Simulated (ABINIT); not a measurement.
# CaSe (Fm-3m): a self-consistent loop beyond G0W0, cycle by cycle

How far does self-consistency move the gap of CaSe (Fm-3m)?

Program: ABINIT 10.8.3. Level of theory: LDA and many-body steps on it, plane waves. Results are calculated unless marked as measured.

The database entry behind the starting cell differs from later determinations by our own check (0.1 to 0.3 % short, probably kX units), so it need not match the best structure at ambient conditions.

## (1) Starting point

Symmetry: Fm-3m, No. 225, cubic system. Conventional cell: a = 5.912 Å, b = 5.912 Å, c = 5.912 Å, α = 90.00°, β = 90.00°, γ = 90.00°. Nearest to Ca lie 6 Se at 2.96 Å. Nearest to Se lie 6 Ca at 2.96 Å. Farther neighbours and most contacts between anions are not listed.

The cell and positions come from the Crystallography Open Database and are kept as given unless a step says otherwise.

## (2) Empty states on the mesh, 4×4×4 mesh, 60 bands

This step: ABINIT 10.8.3; DFT, LDA, plane waves, norm-conserving pseudopotentials.

The sums over transitions need many empty states on a uniform mesh; this step solves for them.

run.abi

```
acell 3*1.0 Angstrom
rprim 
  -0.000000000000 2.956000000000 2.956000000000
  2.956000000000 -0.000000000000 2.956000000000
  2.956000000000 2.956000000000 -0.000000000000
ntypat 2
znucl 20 34
natom 2
typat 1 2
xred 
  0.000000000000 0.000000000000 0.000000000000
  0.500000000000 0.500000000000 0.500000000000
pp_dirpath "pseudos"
pseudos "Ca.upf, Se.upf"
ecut 48
ngkpt 4 4 4
nshiftk 1
shiftk 0 0 0
kptopt 1
chksymbreak 0
iscf -2
irdden 1
istwfk *1
nband 60
nbdbuf 4
tolwfr 1e-09
nstep 60
prtvol 0
indata_prefix "in"
outdata_prefix "out"
tmpdata_prefix "tmp"
```

On the command line:

```console
$ OMP_NUM_THREADS=1 mpirun -n 4 abinit run.abi > log
```

Numbers of over 12 decimals in the logs are rounded to 6 here.

The program printed:

```text
.Version 10.8.3 of ABINIT. v10.8.2 released Aug 2026.

 Symmetries : space group Fm -3 m (#225); Bravais cF (face-center cubic)
[... echo of the input left out ...]
== DATASET  1 ==================================================================
-   mpi_nproc: 4, omp_nthreads: 1 (-1 if OMP is not activated)

--- !DatasetInfo
iteration_state: {dtset: 1, }
dimensions: {natom: 2, nkpt: 8, mband: 60, nsppol: 1, nspinor: 1, nspden: 1, mpw: 5577, }
cutoff_energies: {ecut:  48.0, pawecutdg:  -1.0, }
[...]
1.15772    1.18534    1.18534    1.18534    1.44183    1.48853    1.48853    1.48853
   1.53873    1.53873    1.53873    1.61214    1.62388    1.62593    1.62593    1.62593
   1.62792    1.62792    1.62792    1.66862
 prteigrs : prtvol=0 or 1, do not print more k-points.

== END DATASET(S) ==============================================================
================================================================================

 -outvars: echo values of variables after computation  --------
            nband          60
             nkpt           8
          spgroup         225
 [... the other variables as echoed above ...]

 Calculation completed.
```

The job ended after 17 s (4 MPI ranks of Arm Neoverse V2, shared host; peak memory 0.32 GiB).

Numbers from this step:

* gap: 1.874 eV
* k of the valence top: 0, 0, 0
* k of the conduction bottom: 0.5, 0.5, 0
* least direct gap: 2.817 eV
* k points computed: 8
* lowest point of the top converged band, above the valence top: 38.52 eV

On this mesh the gap is 1.874 eV.

The density comes from a self-consistent run that is not shown.

## (3) Screening, 4×4×4 mesh, 56 bands, screening to 108.8 eV

The RPA dielectric matrix is built and inverted for each q.

This step: RPA screening on LDA, plane waves, norm-conserving pseudopotentials.

run.abi: that of step 2 with these lines changed.

```diff
@@ -20,10 +20,11 @@
 chksymbreak 0
-iscf -2
-irdden 1
 istwfk *1
-nband 60
-nbdbuf 4
-tolwfr 1e-09
-nstep 60
-prtvol 0
+occopt 1
+irdwfk 1
+optdriver 3
+nband 56
+ecuteps 4
+inclvkb 2
+awtr 1
+symchi 1
 indata_prefix "in"
```

The program printed:

```text
.Version 10.8.3 of ABINIT. v10.8.2 released Aug 2026.

 Symmetries : space group Fm -3 m (#225); Bravais cF (face-center cubic)
[... echo of the input left out ...]
== DATASET  1 ==================================================================
-   mpi_nproc: 4, omp_nthreads: 1 (-1 if OMP is not activated)

--- !DatasetInfo
iteration_state: {dtset: 1, }
dimensions: {natom: 2, nkpt: 8, mband: 56, nsppol: 1, nspinor: 1, nspden: 1, mpw: 5577, }
cutoff_energies: {ecut:  48.0, pawecutdg:  -1.0, }
electrons: {nelect:   3.40000000E+01, charge:   0.00000000E+00, occopt:   1.00000000E+00, tsmear:   1.00000000E-02, }

 SCREENING: Calculation of the susceptibility and dielectric matrices

 Based on a program developped by R.W. Godby, V. Olevano, G. Onida, and L. Reining.
 Incorporated in ABINIT by V. Olevano, G.-M. Rignanese, and M. Torrent.
.Using double precision arithmetic ; gwpc =  8

[... cell and pseudopotentials left out ...]
--------------------------------------------------------------------------------

 ==== K-mesh for the wavefunctions ====
 Number of points in the irreducible wedge :     8
[... list of points left out ...]
 Together with 48 symmetry operations and time-reversal symmetry
 yields    64 points in the full Brillouin Zone.

 ==== Q-mesh for the screening function ====
 Number of points in the irreducible wedge :     8
[... list of points left out ...]
 Together with 48 symmetry operations and time-reversal symmetry
 yields    64 points in the full Brillouin Zone.

 setmesh: FFT mesh size selected  =    32x   32x   32
          total number of points  =        32768

 vcoul_init : cutoff-mode = AUXILIARY_FUNCTION
 q-points for optical limit:   1
     1)      0.000010    0.000020    0.000030

- screening: taking advantage of time-reversal symmetry
- Maximum band index for partially occupied states nbvw = 17
- Remaining bands to be divided among processors   nbcw = 39
- Number of bands treated by each node ~9

 Number of electrons calculated from density =   34.0000; Expected =   34.0000
 average of density, n =  0.097530
 r_s =    1.3477
 omega_plasma =   30.1249 [eV]

 calculating chi0 at frequencies [eV] :
  1    0.000000E+00    0.000000E+00
  2    0.000000E+00    3.012487E+01

--------------------------------------------------------------------------------
  q-point number  1        q = ( 0.000000, 0.000000, 0.000000) [r.l.u.]
--------------------------------------------------------------------------------
[... chi0 elements left out ...]
 For q-point:  0.000010 0.000020 0.000030
  dielectric constant =   6.2679
  dielectric constant without local fields =   7.2909

  Average fulfillment of the sum rule on Im[epsilon] for q-point    1 :     31.00  [%]
[... wings left out ...]
  q-point number  2        q = ( 0.250000, 0.000000, 0.000000) [r.l.u.]
--------------------------------------------------------------------------------
[... chi0 elements left out ...]
  Average fulfillment of the sum rule on Im[epsilon] for q-point    2 :     38.92  [%]

 [... 6 further q-points ...]
```

Elapsed: 14 s, on 4 MPI ranks; peak memory 0.9 GiB.

Numbers from this step:

```
ε∞ with local fields, on this mesh, along the program's q direction : 6.268
the same without local fields                                       : 7.291
plasma frequency                                                    : 30.12 eV
plane waves in the screening matrix                                 : 137
```

Local fields lower ε∞ by 14 %. On a Γ-centred mesh this coarse the value itself is usually too large, while a short band sum pulls it down.

## (4) G0W0

The self-energy is evaluated for the states that the input lists, and the levels follow from it, in one-shot runs by the linearised quasiparticle equation.

This step: G0W0 on LDA, plane waves, norm-conserving pseudopotentials.

run.abi: that of step 3 with these lines changed.

```diff
@@ -23,8 +23,17 @@
 irdwfk 1
-optdriver 3
+optdriver 4
 nband 56
+gwcalctyp 0
+ecutsigx 48
+symsigma 1
+nkptgw 2
+kptgw 
+  0.0000000000 0.0000000000 0.0000000000
+  0.5000000000 0.5000000000 0.0000000000
+bdgw 
+  15 21
+  16 19
 ecuteps 4
-inclvkb 2
-awtr 1
-symchi 1
+irdscr 1
+ppmodel 1
 indata_prefix "in"
```

The program printed:

```text
.Version 10.8.3 of ABINIT. v10.8.2 released Aug 2026.

 Symmetries : space group Fm -3 m (#225); Bravais cF (face-center cubic)
[... echo of the input left out ...]
== DATASET  1 ==================================================================
-   mpi_nproc: 4, omp_nthreads: 1 (-1 if OMP is not activated)

--- !DatasetInfo
iteration_state: {dtset: 1, }
dimensions: {natom: 2, nkpt: 8, mband: 56, nsppol: 1, nspinor: 1, nspden: 1, mpw: 5577, }
cutoff_energies: {ecut:  48.0, pawecutdg:  -1.0, }
electrons: {nelect:   3.40000000E+01, charge:   0.00000000E+00, occopt:   1.00000000E+00, tsmear:   1.00000000E-02, }

 SIGMA: Calculation of the GW corrections

 Based on a program developped by R.W. Godby, V. Olevano, G. Onida, and L. Reining.
 Incorporated in ABINIT by V. Olevano, G.-M. Rignanese, and M. Torrent.
.Using double precision arithmetic ; gwpc =  8

[... cell and pseudopotentials left out ...]
--------------------------------------------------------------------------------

 ==== K-mesh for the wavefunctions ====
 Number of points in the irreducible wedge :     8
[... list of points left out ...]
 Together with 48 symmetry operations and time-reversal symmetry
 yields    64 points in the full Brillouin Zone.

 ==== Q-mesh for screening function ====
 Number of points in the irreducible wedge :     8
[... list of points left out ...]
 Together with 48 symmetry operations and time-reversal symmetry
 yields    64 points in the full Brillouin Zone.

 vcoul_init : cutoff-mode = AUXILIARY_FUNCTION
 q-points for optical limit:   1
     1)      0.000010    0.000020    0.000030
 setmesh: FFT mesh size selected  =    50x   50x   50
          total number of points  =       125000

 Number of electrons calculated from density =   34.0000; Expected =   34.0000
 average of density, n =  0.097530
 r_s =    1.3477
 omega_plasma =   30.1249 [eV]

 === KS Band Gaps ===
  >>>> For spin  1
   Minimum direct gap =   2.8166 [eV], located at k-point      :   0.5000  0.5000  0.0000
   Fundamental gap    =   1.8738 [eV], Top of valence bands at :   0.0000  0.0000  0.0000
                                       Bottom of conduction at :   0.5000  0.5000  0.0000
 SIGMA fundamental parameters:
 PLASMON POLE MODEL  1
 number of plane-waves for SigmaX                 5577
 number of plane-waves for SigmaC and W            137
 number of plane-waves for wavefunctions          5577
 number of bands                                    56
 number of independent spin polarizations            1
 number of spinorial components                      1
 number of k-points in IBZ                           8
 number of q-points in IBZ                           8
 number of symmetry operations                      48
 number of k-points in BZ                           64
 number of q-points in BZ                           64
 number of frequencies for dSigma/dE                 9
 frequency step for dSigma/dE [eV]                0.25
 number of omega for Sigma on real axis              0
 max omega for Sigma on real axis  [eV]           0.00
 zcut for avoiding poles [eV]                     0.10

 EPSILON^-1 parameters (SCR file):
 dimension of the eps^-1 matrix on file            137
 dimension of the eps^-1 matrix used               137
 number of plane-waves for wavefunctions          5577
 number of bands                                    56
 number of q-points in IBZ                           8
 number of frequencies                               2
 number of real frequencies                          1
 number of imag frequencies                          1

 matrix elements of self-energy operator (all in [eV])

 Perturbative Calculation

--- !SelfEnergy_ee
iteration_state: {dtset: 1, }
kpoint     : [   0.000,    0.000,    0.000, ]
spin       : 1
KS_gap     :    3.093
QP_gap     :    4.189
Delta_QP_KS:    1.096
data: !SigmaeeData |
     Band     E0 <VxcDFT>   SigX SigC(E0)      Z dSigC/dE  Sig(E)    E-E0       E
       15   4.497 -14.498 -16.679   2.035   0.803  -0.245 -14.615  -0.117   4.380
       16   4.497 -14.498 -16.679   2.035   0.803  -0.245 -14.615  -0.117   4.380
       17   4.497 -14.498 -16.679   2.035   0.803  -0.245 -14.615  -0.117   4.380
       18   7.590 -11.006  -6.321  -3.499   0.825  -0.212 -10.028   0.978   8.569
       19   8.050 -12.301  -6.145  -4.072   0.812  -0.232 -10.610   1.692   9.742
       20   8.050 -12.301  -6.145  -4.072   0.812  -0.232 -10.610   1.692   9.742
       21   8.050 -12.301  -6.145  -4.072   0.812  -0.232 -10.610   1.692   9.742

--- !SelfEnergy_ee
iteration_state: {dtset: 1, }
kpoint     : [   0.500,    0.500,    0.000, ]
spin       : 1
KS_gap     :    2.817
QP_gap     :    4.314
Delta_QP_KS:    1.497
data: !SigmaeeData |
     Band     E0 <VxcDFT>   SigX SigC(E0)      Z dSigC/dE  Sig(E)    E-E0       E
       16   3.554 -13.651 -16.273   2.223   0.799  -0.252 -13.970  -0.319   3.235
       17   3.554 -13.651 -16.273   2.223   0.799  -0.252 -13.970  -0.319   3.235
       18   6.371 -10.383  -5.401  -3.546   0.820  -0.219  -9.205   1.179   7.549
       19   9.344 -10.420  -5.362  -3.832   0.822  -0.216  -9.412   1.008  10.352

== END DATASET(S) ==============================================================
================================================================================

 -outvars: echo values of variables after computation  --------
           etotal      0.0000000000E+00
            nband          56
             nkpt           8
          spgroup         225
 [... the other variables as echoed above ...]

 Calculation completed.
```

Wall time 4.8 s (4 MPI ranks); peak memory 1.1 GiB; 19 s of CPU time.

Numbers from this step:

* G0W0 gap on the points computed: 3.169 eV
* starting gap on the mesh: 1.874 eV
* k of the valence top: 0, 0, 0
* k of the conduction bottom: 0.5, 0.5, 0
* Z at the valence top: 0.803
* Z at the conduction bottom: 0.82
* least direct G0W0 gap on the computed points: 4.189 eV

The gap on the mesh goes from 1.87 eV to 3.17 eV, a correction of +1.30 eV.

## (5) QSGW, cycle 1

This step: QSGW on LDA, plane waves, norm-conserving pseudopotentials.

run.abi: that of step 4 with these lines changed.

```diff
@@ -25,12 +25,24 @@
 nband 56
-gwcalctyp 0
+gwcalctyp 28
 ecutsigx 48
-symsigma 1
-nkptgw 2
+symsigma 0
+nkptgw 8
 kptgw 
   0.0000000000 0.0000000000 0.0000000000
+  0.2500000000 0.0000000000 0.0000000000
+  0.5000000000 0.0000000000 0.0000000000
+  0.2500000000 0.2500000000 0.0000000000
+  0.5000000000 0.2500000000 0.0000000000
+  -0.2500000000 0.2500000000 0.0000000000
   0.5000000000 0.5000000000 0.0000000000
+  -0.2500000000 0.5000000000 0.2500000000
 bdgw 
-  15 21
-  16 19
+  15 23
+  15 23
+  15 23
+  15 23
+  15 23
+  15 23
+  15 23
+  15 23
 ecuteps 4
@@ -38,2 +50,3 @@
 ppmodel 1
+rhoqpmix 0.3
 indata_prefix "in"
```

The program printed:

```text
.Version 10.8.3 of ABINIT. v10.8.2 released Aug 2026.

 Symmetries : space group Fm -3 m (#225); Bravais cF (face-center cubic)
[... echo of the input left out ...]
== DATASET  1 ==================================================================
-   mpi_nproc: 4, omp_nthreads: 1 (-1 if OMP is not activated)

--- !DatasetInfo
iteration_state: {dtset: 1, }
dimensions: {natom: 2, nkpt: 8, mband: 56, nsppol: 1, nspinor: 1, nspden: 1, mpw: 5577, }
cutoff_energies: {ecut:  48.0, pawecutdg:  -1.0, }
electrons: {nelect:   3.40000000E+01, charge:   0.00000000E+00, occopt:   1.00000000E+00, tsmear:   1.00000000E-02, }

 SIGMA: Calculation of the GW corrections

 Based on a program developped by R.W. Godby, V. Olevano, G. Onida, and L. Reining.
 Incorporated in ABINIT by V. Olevano, G.-M. Rignanese, and M. Torrent.
.Using double precision arithmetic ; gwpc =  8

[... cell and pseudopotentials left out ...]
--------------------------------------------------------------------------------

 ==== K-mesh for the wavefunctions ====
 Number of points in the irreducible wedge :     8
[... list of points left out ...]
 Together with 48 symmetry operations and time-reversal symmetry
 yields    64 points in the full Brillouin Zone.

 ==== Q-mesh for screening function ====
 Number of points in the irreducible wedge :     8
[... list of points left out ...]
 Together with 48 symmetry operations and time-reversal symmetry
 yields    64 points in the full Brillouin Zone.

 vcoul_init : cutoff-mode = AUXILIARY_FUNCTION
 q-points for optical limit:   1
     1)      0.000010    0.000020    0.000030
 setmesh: FFT mesh size selected  =    50x   50x   50
          total number of points  =       125000

 Number of electrons calculated from density =   34.0000; Expected =   34.0000
[...]
spin       : 1
KS_gap     :    2.817
QP_gap     :    4.652
Delta_QP_KS:    1.836
data: !SigmaeeData |
     Band     E_DFT   <VxcDFT>   E(N-1)  <Hhartree>   SigX  SigC[E(N-1)]    Z     dSigC/dE  Sig[E(N)]  DeltaE  E(N)_pert E(N)_diago
[...]
--- !SelfEnergy_ee
iteration_state: {dtset: 1, }
kpoint     : [  -0.250,    0.500,    0.250, ]
spin       : 1
KS_gap     :    5.969
QP_gap     :    8.526
Delta_QP_KS:    2.556
data: !SigmaeeData |
     Band     E_DFT   <VxcDFT>   E(N-1)  <Hhartree>   SigX  SigC[E(N-1)]    Z     dSigC/dE  Sig[E(N)]  DeltaE  E(N)_pert E(N)_diago
[...]
22    10.392   -15.666    10.392    26.059    -7.543    -4.909     1.000     0.000   -12.452     3.214    13.607    13.607
       23    12.982   -15.234    12.982    28.216    -7.991    -4.609     1.000     0.000   -12.600     2.634    15.616    15.839

 New Fermi energy :        2.234176E-01 Ha ,    6.079501E+00 eV

 === QP Band Gaps ===
  >>>> For spin  1
   Minimum direct gap =   4.4243 [eV], located at k-point      :   0.0000  0.0000  0.0000
   Fundamental gap    =   3.4556 [eV], Top of valence bands at :   0.0000  0.0000  0.0000
                                       Bottom of conduction at :   0.5000  0.5000  0.0000

 writing QP data on file : out_QPS

 Convergence of QP corrections
 >>>>> For spin  1 <<<<<
.  kptgw no:  1; Maximum DeltaE = (   0.000   0.000) for band index:  9
.  kptgw no:  2; Maximum DeltaE = (   1.186  -0.000) for band index:  9
.  kptgw no:  3; Maximum DeltaE = (   1.598  -0.000) for band index:  9
[...]
.  kptgw no:  7; Maximum DeltaE = (  -0.462  -0.000) for band index:  7
.  kptgw no:  8; Maximum DeltaE = (  -0.399  -0.000) for band index:  8

== END DATASET(S) ==============================================================
================================================================================

 -outvars: echo values of variables after computation  --------
           etotal      0.0000000000E+00
            nband          56
             nkpt           8
          spgroup         225
 [... the other variables as echoed above ...]

 Calculation completed.
```

Wall time 67 s (4 MPI ranks); peak memory 1.5 GiB; 4.4 min of CPU time.

This step gave:

| Item | Value |
| --- | --- |
| quasiparticle gap on the mesh | 3.455 eV |
| gap of the density functional on the mesh | 1.874 eV |
| k of the valence top | 0, 0, 0 |
| k of the conduction bottom | 0.5, 0.5, 0 |
| Z at the valence top | 1 |
| Z at the conduction bottom | 1 |
| least direct quasiparticle gap on the computed points | 4.424 eV |

Against G0W0 in ABINIT (4×4×4 mesh, 56 bands, screening to 108.8 eV, Godby-Needs plasmon pole), the gap moves by +0.286 eV.

(Part 1 of 4 ends here.)

[Paths, hosts, dates, memory and timing lines, banners, echoed tables and standing remarks are left out of the program output.]

[Logs are printed without paths, hosts, clocks, repeated set-up lines and the standing remarks that a program may print on its own settings, such as how far it seeks lower states.]

[Runs of the session that timed out or met a known fault of the program may be left out.]

[Hosts, paths, dates, database ids (printed as entryN), source tags and the programs' standing remarks are cut or masked in the printed files.]

[G0W0 gaps are taken among the corrected bands and points alone; a level outside them can change the order at an edge.]

[Where the unnamed code stands beside ABINIT at settings called matched, ABINIT's density can come from a denser mesh and the files from another edition; pairs whose starting gaps differed by over 0.03 eV were left out, so agreement reads better than it is.]
